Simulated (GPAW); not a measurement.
# Core-hole calculation of the Se K edge in CdSe (F-43m), part 3 of 3

How does the Se K edge of CdSe (F-43m) move when the bonds are compressed or stretched?

GPAW 26.7.0; X-ray absorption from dipole matrix elements to empty bands, plane-wave PAW PBE.

So far. Step 4 (Spectrum with FCH, Se atom 2): The energy difference (zero at 12692 eV) isn't read as a photon energy: for so heavy an absorber the terms left out (the hole's spin, the functional's error) amount to tens of eV or more. Step 6 (Spectrum with FCH, Se atom 2): The scaled spectrum changes by 3 % r.m.s. The highest intensity below 24 eV goes from 6.8 eV (1.55) to 6.6 eV (1.54).

## Step 8: Spectrum with FCH, Se atom 2

Shorter bonds are expected to push antibonding states and scattering resonances up, and longer ones down; the cell is scaled to test that.

Changed against the first core-hole run: volume scale from 1 to 1.06.

The input, xas.py:

```python
import numpy as np
from ase import Atoms
from ase.parallel import parprint, paropen
from gpaw import GPAW, PW, FermiDirac, Mixer, MixerDif, setup_paths
from gpaw.test import gen
setup_paths.insert(0, '.')
gen('Se', name='fch1s', xcname='PBE', corehole=(1, 0, 1), write_xml=True)
from gpaw.mpi import world
world.barrier()

atoms = Atoms('Cd4Se4',
    cell=[[0, -6.26097576, 0],
     [-6.26097576, 0, 0],
     [0, 0, -6.26097576]],
    scaled_positions=[[0, 0, 0],
     [0.5, 0, 0.5],
     [0, 0.5, 0.5],
     [0.5, 0.5, 0],
     [0.75, 0.75, 0.75],
     [0.25, 0.75, 0.25],
     [0.75, 0.25, 0.25],
     [0.25, 0.25, 0.75]],
    pbc=True)
atoms.calc = calc = GPAW(legacy_gpaw=True, mode=PW(430), xc='PBE', setups={4: 'fch1s'},
    kpts={'size': (3, 3, 3), 'gamma': True}, occupations=FermiDirac(0.02),
    charge=0, mixer=Mixer(0.1, 5, 50), maxiter=150,
    convergence={'density': 0.0001}, txt='scf.txt')
energy = atoms.get_potential_energy() + calc.get_reference_energy()
ef = calc.get_fermi_level()
out = dict(energy=energy, fermi=ef, forces=atoms.get_forces().tolist())
parprint(f'all-electron energy {energy:.4f} eV, Fermi level {ef:.4f} eV')
ev = np.array([[calc.get_eigenvalues(k, s) for k in range(len(calc.get_ibz_k_points()))] for s in range(calc.get_number_of_spins())])
out['homo'], out['lumo'], out['counts'] = ev[ev < ef].max(), ev[ev > ef].min(), sorted(set((ev < ef).sum((0, 2)).tolist()))
out['filled'] = (ev[:, 0] < ef).sum(1).tolist()

from ase.units import Ha
from gpaw.xas import dipole_matrix_elements
nb = int(calc.get_number_of_electrons() / 2) + 149
top, nb = nb, nb + 8 + nb // 12
nscf = calc.fixed_density(kpts={'size': (3, 3, 3), 'gamma': True}, nbands=nb,
    convergence={'bands': top, 'eigenstates': 1e-5}, maxiter=60, txt='nscf.txt')
cell = atoms.cell.array
ops = [cell.T @ U.T @ np.linalg.inv(cell.T) for U in nscf.wfs.kd.symmetry.op_scc]
filled = [36]  # bands filled in the ground state, by spin
E = np.arange(-6, 34, 0.1)
fwhm = np.interp(E, [4, 25], [2.33, 3.5])
Y, X, zero, highest = 0, 0, 1e9, 1e9
for spin in range(nscf.get_number_of_spins()):
    wfs = nscf.wfs
    A = dipole_matrix_elements(wfs.setups[4])
    eps = np.zeros((wfs.kd.nibzkpts, nb))
    d = np.zeros((3, A.shape[1], wfs.kd.nibzkpts, nb), complex)
    for kpt in wfs.kpt_u:
        if kpt.s == spin and 4 in kpt.P_ani:
            eps[kpt.k] = kpt.eps_n * Ha
            d[:, :, kpt.k] = (kpt.weight * wfs.nspins / 2) ** 0.5 * np.inner(A, kpt.P_ani[4])
    world.sum(eps)
    world.sum(d)
    T = np.einsum('amkn,bmkn->abkn', d, d.conj()).real
    T = sum(np.einsum('ai,ijkn,bj->abkn', R, T, R) for R in ops) / len(ops)
    empty = np.ones_like(eps, bool) & (np.arange(nb) >= filled[spin])
    zero, highest = min(zero, eps[empty].min()), min(highest, eps[:, top - 1].min())
    lines = [(eps, T, empty)] if spin == 0 else lines + [(eps, T, empty)]
for eps, T, empty in lines:
    f = np.einsum('aakn->akn', T).reshape(3, -1)
    x = eps.ravel() - zero
    w = np.interp(x, E, fwhm) / 2.35482
    g = np.exp(-0.5 * ((E[:, None] - x) / w) ** 2) / (w * (2 * np.pi) ** 0.5)
    Y = Y + (f * empty.ravel()) @ g.T
    X = X + (f * ~empty.ravel()) @ g.T
out.update(E=E.round(2).tolist(), xas=Y.tolist(), xes=X.tolist(), zero=zero, valid=highest - zero, nk=len(eps), nb=nb)
for i in range(0, len(E), 10):
    parprint(f'{E[i]:7.2f}', *(f'{v:10.3e}' for v in Y[:, i]))
import json
with paropen('out.json', 'w') as f:
    json.dump(out, f)
```

Launch:

```bash
> OMP_NUM_THREADS=1 mpirun -n 2 gpaw python xas.py
```

Numbers of over 12 decimals in the logs are rounded to 6 here.

Output:

```text
Input parameters:
  convergence: {density: 0.0001}
  kpts: {gamma: True,
         size: (3, 3, 3)}
  maxiter: 150
  mixer: {backend: pulay,
          beta: 0.1,
          method: separate,
          nmaxold: 5,
          weight: 50}
  mode: {ecut: 430.0,
         name: pw}
  occupations: {fixmagmom: False,
                name: fermi-dirac,
                width: 0.02}
  setups: {4: fch1s}
  xc: PBE

Initialize ...

[...]
*p    :     0.356378
*d    :     0.000000
--------------------------------

Diagonalizing with gridspacing h=0.050

state   all-electron     PAW
-------------------------------
4s:      -1.099374    -1.100023
4p:      -0.643622    -0.644201
*d:                   -0.133486
*f:                   -0.018142
-------------------------------
all-electron energy -860440.0183 eV, Fermi level 2.8415 eV
[...]
32.00  7.810e-08  7.810e-08  7.810e-08
  33.00  8.049e-08  8.049e-08  8.049e-08
[key lines of the parts left out:]
Converged after 15 iterations.
Dipole moment: (-0.319041, -0.319041, -0.319041) |e|*Ang
Free energy:    -36.723363
Fermi level: 2.84148
```

The job ended after 1.7 min (2 MPI ranks of Arm Neoverse V1, shared host; peak memory 0.36 GiB; 3.4 min of CPU time).

```csv
E (eV),first run,this run
-2.0,0.00,0.00
-1.0,0.01,0.01
0.0,0.06,0.07
1.0,0.32,0.35
2.0,0.86,0.91
3.0,1.37,1.39
4.0,1.46,1.40
5.0,1.37,1.31
6.0,1.48,1.47
7.0,1.53,1.52
8.0,1.25,1.23
9.0,0.88,0.86
10.0,0.65,0.61
11.0,0.55,0.55
12.0,0.66,0.71
13.0,0.92,1.00
14.0,1.16,1.19
15.0,1.22,1.18
16.0,1.06,1.00
17.0,0.89,0.90
18.0,0.87,0.92
19.0,0.90,0.92
20.0,0.88,0.91
21.0,0.93,1.02
22.0,1.09,1.17
23.0,1.21,1.18
24.0,1.14,1.04
25.0,0.98,0.92
26.0,0.90,0.93
27.0,0.94,1.06
28.0,1.08,1.23
29.0,1.25,1.33
30.0,1.32,1.24
31.0,1.20,1.06
32.0,1.02,0.98
```

The scaled spectrum changes by 5 % r.m.s. The highest intensity below 24 eV goes from 6.8 eV (1.55) to 6.6 eV (1.54).

The photon energy of the zero moves by -0.23 eV.

## Step 9: Reference energy of the supercell

The cell changes for the next run, so it gets a reference energy of its own.

The cell differs from the one that the last finished run ended in (a 6.261 → 6.319 Å, b 6.261 → 6.319 Å, c 6.261 → 6.319 Å).

The input, scf.py:

```python
import numpy as np
from ase import Atoms
from ase.parallel import parprint, paropen
from gpaw import GPAW, PW, FermiDirac, Mixer, MixerDif, setup_paths
from gpaw.test import gen
setup_paths.insert(0, '.')
gen('Se', name='nch1s', xcname='PBE', corehole=(1, 0, 0), write_xml=True)
from gpaw.mpi import world
world.barrier()

atoms = Atoms('Cd4Se4',
    cell=[[0, -6.31949295, 0],
     [-6.31949295, 0, 0],
     [0, 0, -6.31949295]],
    scaled_positions=[[0, 0, 0],
     [0.5, 0, 0.5],
     [0, 0.5, 0.5],
     [0.5, 0.5, 0],
     [0.75, 0.75, 0.75],
     [0.25, 0.75, 0.25],
     [0.75, 0.25, 0.25],
     [0.25, 0.25, 0.75]],
    pbc=True)
atoms.calc = calc = GPAW(legacy_gpaw=True, mode=PW(430), xc='PBE', setups={4: 'nch1s'},
    kpts={'size': (3, 3, 3), 'gamma': True}, occupations=FermiDirac(0.02),
    charge=0, mixer=Mixer(0.1, 5, 50), maxiter=150,
    convergence={'density': 0.0001}, txt='scf.txt')
energy = atoms.get_potential_energy() + calc.get_reference_energy()
ef = calc.get_fermi_level()
out = dict(energy=energy, fermi=ef, forces=atoms.get_forces().tolist())
parprint(f'all-electron energy {energy:.4f} eV, Fermi level {ef:.4f} eV')
ev = np.array([[calc.get_eigenvalues(k, s) for k in range(len(calc.get_ibz_k_points()))] for s in range(calc.get_number_of_spins())])
out['homo'], out['lumo'], out['counts'] = ev[ev < ef].max(), ev[ev > ef].min(), sorted(set((ev < ef).sum((0, 2)).tolist()))
out['filled'] = (ev[:, 0] < ef).sum(1).tolist()
import json
with paropen('out.json', 'w') as f:
    json.dump(out, f)
```

Launch:

```bash
> OMP_NUM_THREADS=1 mpirun -n 2 gpaw python scf.py
```

Output:

```text
Input parameters:
  convergence: {density: 0.0001}
  kpts: {gamma: True,
         size: (3, 3, 3)}
  maxiter: 150
  mixer: {backend: pulay,
          beta: 0.1,
          method: separate,
          nmaxold: 5,
          weight: 50}
  mode: {ecut: 430.0,
         name: pw}
  occupations: {fixmagmom: False,
                name: fermi-dirac,
                width: 0.02}
  setups: {4: nch1s}
  xc: PBE

Initialize ...

[...]
4s(2) :    -0.634914     1.091049
*s    :     0.365086
4p(4) :    -0.239319     1.027021
*p    :     0.760681
*d    :     0.000000
--------------------------------

Diagonalizing with gridspacing h=0.050

state   all-electron     PAW
-------------------------------
4s:      -0.634914    -0.635422
4p:      -0.239319    -0.239692
*d:                    0.039336
*f:                    0.072876
-------------------------------
all-electron energy -873128.9901 eV, Fermi level 2.6954 eV
[key lines of the parts left out:]
Converged after 12 iterations.
Dipole moment: (-0.000028, -0.000028, -0.000028) |e|*Ang
Free energy:    -22.387422
Fermi level: 2.69543
```

Wall time 16 s (2 MPI ranks); peak memory 0.25 GiB; 33 s of CPU time.

Reference energy: -873128.990 eV with the cores included.

## Step 10: Spectrum with FCH, Se atom 2

Shorter bonds are expected to push antibonding states and scattering resonances up, and longer ones down; the cell is scaled to test that.

Changed against the first core-hole run: volume scale from 1 to 1.09.

xas.py: that of step 8 with these lines changed.

```diff
@@ -11,5 +11,5 @@
 atoms = Atoms('Cd4Se4',
-    cell=[[0, -6.26097576, 0],
-     [-6.26097576, 0, 0],
-     [0, 0, -6.26097576]],
+    cell=[[0, -6.31949295, 0],
+     [-6.31949295, 0, 0],
+     [0, 0, -6.31949295]],
     scaled_positions=[[0, 0, 0],
@@ -37,3 +37,3 @@
 from gpaw.xas import dipole_matrix_elements
-nb = int(calc.get_number_of_electrons() / 2) + 149
+nb = int(calc.get_number_of_electrons() / 2) + 153
 top, nb = nb, nb + 8 + nb // 12
```

Launch:

```bash
> OMP_NUM_THREADS=1 mpirun -n 2 gpaw python xas.py
```

Output:

```text
Input parameters:
  convergence: {density: 0.0001}
  kpts: {gamma: True,
         size: (3, 3, 3)}
  maxiter: 150
  mixer: {backend: pulay,
          beta: 0.1,
          method: separate,
          nmaxold: 5,
          weight: 50}
  mode: {ecut: 430.0,
         name: pw}
  occupations: {fixmagmom: False,
                name: fermi-dirac,
                width: 0.02}
  setups: {4: fch1s}
  xc: PBE

Initialize ...

[...]
*p    :     0.356378
*d    :     0.000000
--------------------------------

Diagonalizing with gridspacing h=0.050

state   all-electron     PAW
-------------------------------
4s:      -1.099374    -1.100023
4p:      -0.643622    -0.644201
*d:                   -0.133486
*f:                   -0.018142
-------------------------------
all-electron energy -860439.7345 eV, Fermi level 2.5594 eV
[...]
32.00  7.940e-08  7.940e-08  7.940e-08
  33.00  8.200e-08  8.200e-08  8.200e-08
[key lines of the parts left out:]
Converged after 14 iterations.
Dipole moment: (-0.320373, -0.320373, -0.320373) |e|*Ang
Free energy:    -36.439524
Fermi level: 2.55943
```

It took 1.8 min on 2 MPI ranks; peak memory 0.37 GiB.

```csv
E (eV),first run,this run
-2.0,0.00,0.00
-1.0,0.01,0.01
0.0,0.06,0.07
1.0,0.32,0.36
2.0,0.86,0.93
3.0,1.37,1.40
4.0,1.46,1.36
5.0,1.37,1.28
6.0,1.48,1.47
7.0,1.53,1.51
8.0,1.25,1.22
9.0,0.88,0.84
10.0,0.65,0.59
11.0,0.55,0.55
12.0,0.66,0.74
13.0,0.92,1.03
14.0,1.16,1.20
15.0,1.22,1.15
16.0,1.06,0.99
17.0,0.89,0.91
18.0,0.87,0.94
19.0,0.90,0.92
20.0,0.88,0.93
21.0,0.93,1.06
22.0,1.09,1.18
23.0,1.21,1.14
24.0,1.14,1.00
25.0,0.98,0.92
26.0,0.90,0.97
27.0,0.94,1.13
28.0,1.08,1.29
29.0,1.25,1.32
30.0,1.32,1.18
31.0,1.20,1.02
32.0,1.02,1.00
```

Against the first run the r.m.s. difference is 8 %. The highest intensity below 24 eV goes from 6.8 eV (1.55) to 6.6 eV (1.53).

The photon energy of the zero moves by -0.34 eV.

## Step 11: The volumes side by side

```csv
volume,nearest distance (Å),shift of the zero (eV),maximum 1 (eV above own zero),maximum 2 (eV above own zero),maximum 3 (eV above own zero),maximum 4 (eV above own zero)
1,2.659,+0.00,3.6,6.8,14.8,29.8
1.03,2.685,-0.12,3.6,6.6,14.6,29.4
1.06,2.711,-0.23,3.4,6.6,14.4,29.0
1.09,2.736,-0.34,3.4,6.6,14.2,28.6
```

The curves, each shifted by its zero's change so that they share one photon-energy axis, counted from the zero at V × 1:

```csv
E (eV),V × 1,V × 1.03,V × 1.06,V × 1.09
-2.0,0.00,0.00,0.00,0.00
-1.0,0.01,0.01,0.01,0.02
0.0,0.06,0.08,0.11,0.13
1.0,0.32,0.39,0.46,0.53
2.0,0.86,0.95,1.05,1.13
3.0,1.37,1.41,1.44,1.44
4.0,1.46,1.41,1.36,1.30
5.0,1.37,1.35,1.34,1.33
6.0,1.48,1.49,1.50,1.52
7.0,1.53,1.50,1.47,1.44
8.0,1.25,1.19,1.14,1.08
9.0,0.88,0.84,0.79,0.74
10.0,0.65,0.61,0.58,0.55
11.0,0.55,0.55,0.57,0.59
12.0,0.66,0.72,0.78,0.84
13.0,0.92,0.99,1.06,1.11
14.0,1.16,1.19,1.21,1.21
15.0,1.22,1.18,1.14,1.10
16.0,1.06,1.00,0.97,0.95
17.0,0.89,0.89,0.90,0.92
18.0,0.87,0.90,0.92,0.94
19.0,0.90,0.91,0.91,0.91
20.0,0.88,0.90,0.92,0.96
21.0,0.93,0.99,1.06,1.11
22.0,1.09,1.15,1.18,1.19
23.0,1.21,1.19,1.15,1.09
24.0,1.14,1.07,1.00,0.96
25.0,0.98,0.93,0.91,0.92
26.0,0.90,0.91,0.95,1.02
27.0,0.94,1.01,1.10,1.19
28.0,1.08,1.18,1.26,1.32
29.0,1.25,1.31,1.32,1.29
30.0,1.32,1.28,1.20,1.11
31.0,1.20,1.10,1.03,1.00
32.0,1.02,0.97,0.98,1.01
```

## Step 12: Outcome

```json
{"absorber and edge": "Se K, atom 2 of the ground-state input (counted from 1)", "surroundings": "4 Cd at 2.66 Å (tetrahedral, site symmetry -43m)", "highest intensity below 24 eV": "6.8 eV above the zero, height 1.55"}
```

**Reading.** From V × 1 to V × 1.09 the nearest distance grows by 0.077 Å and the zero moves by -0.34 eV. Above their own zero, the maxima move from 3.6 to 3.4 eV, from 6.8 to 6.6 eV, from 14.8 to 14.2 eV and from 29.8 to 28.6 eV. The one highest in energy moves most, in the direction that the rule ΔE·R² ≈ constant for scattering resonances gives. The Se K edge of atom 2, with 4 Cd at 2.66 Å (tetrahedral, site symmetry -43m), has its highest intensity of the first 24 eV at 6.8 eV above the zero, 1.5 times the mean level of the first 20 eV (Gaussian full width 2.33 eV up to 4 eV, rising linearly to 3.5 eV at 25 eV). The script folds with a Gaussian, whereas the core hole's own line is a Lorentzian, so the onset is too steep and the first peak too high. The holes are only 6.1 Å apart, so the shape is probably not converged with cell size; no larger cell was run here. The mesh is coarse (0.34 Å⁻¹ between points), so small maxima may be mesh ripples. Lifetime broadening is put in by hand, and intensities beyond about 20 eV depend on it and on the partial waves. The structure is a computed Materials Project entry and may be a hypothetical form.

[Banner, clock and machine lines of the logs are left out without a mark of their own.]

[Logs are printed without paths, hosts, clocks, repeated set-up lines and the standing remarks that a program may print on its own settings, such as how far it seeks lower states.]

[Hosts, paths, dates, database ids (printed as entryN), source tags and the programs' standing remarks are cut or masked in the printed files.]

[Lists of maxima count a maximum above −3 eV only where it reaches 4 % of the highest in the window and stands out from its surroundings by 2 % of it (1.5 % where it reaches 55 %); shoulders and weaker maxima are passed over, and of the rest the first, up to two pre-edge ones and the few strongest are named.]
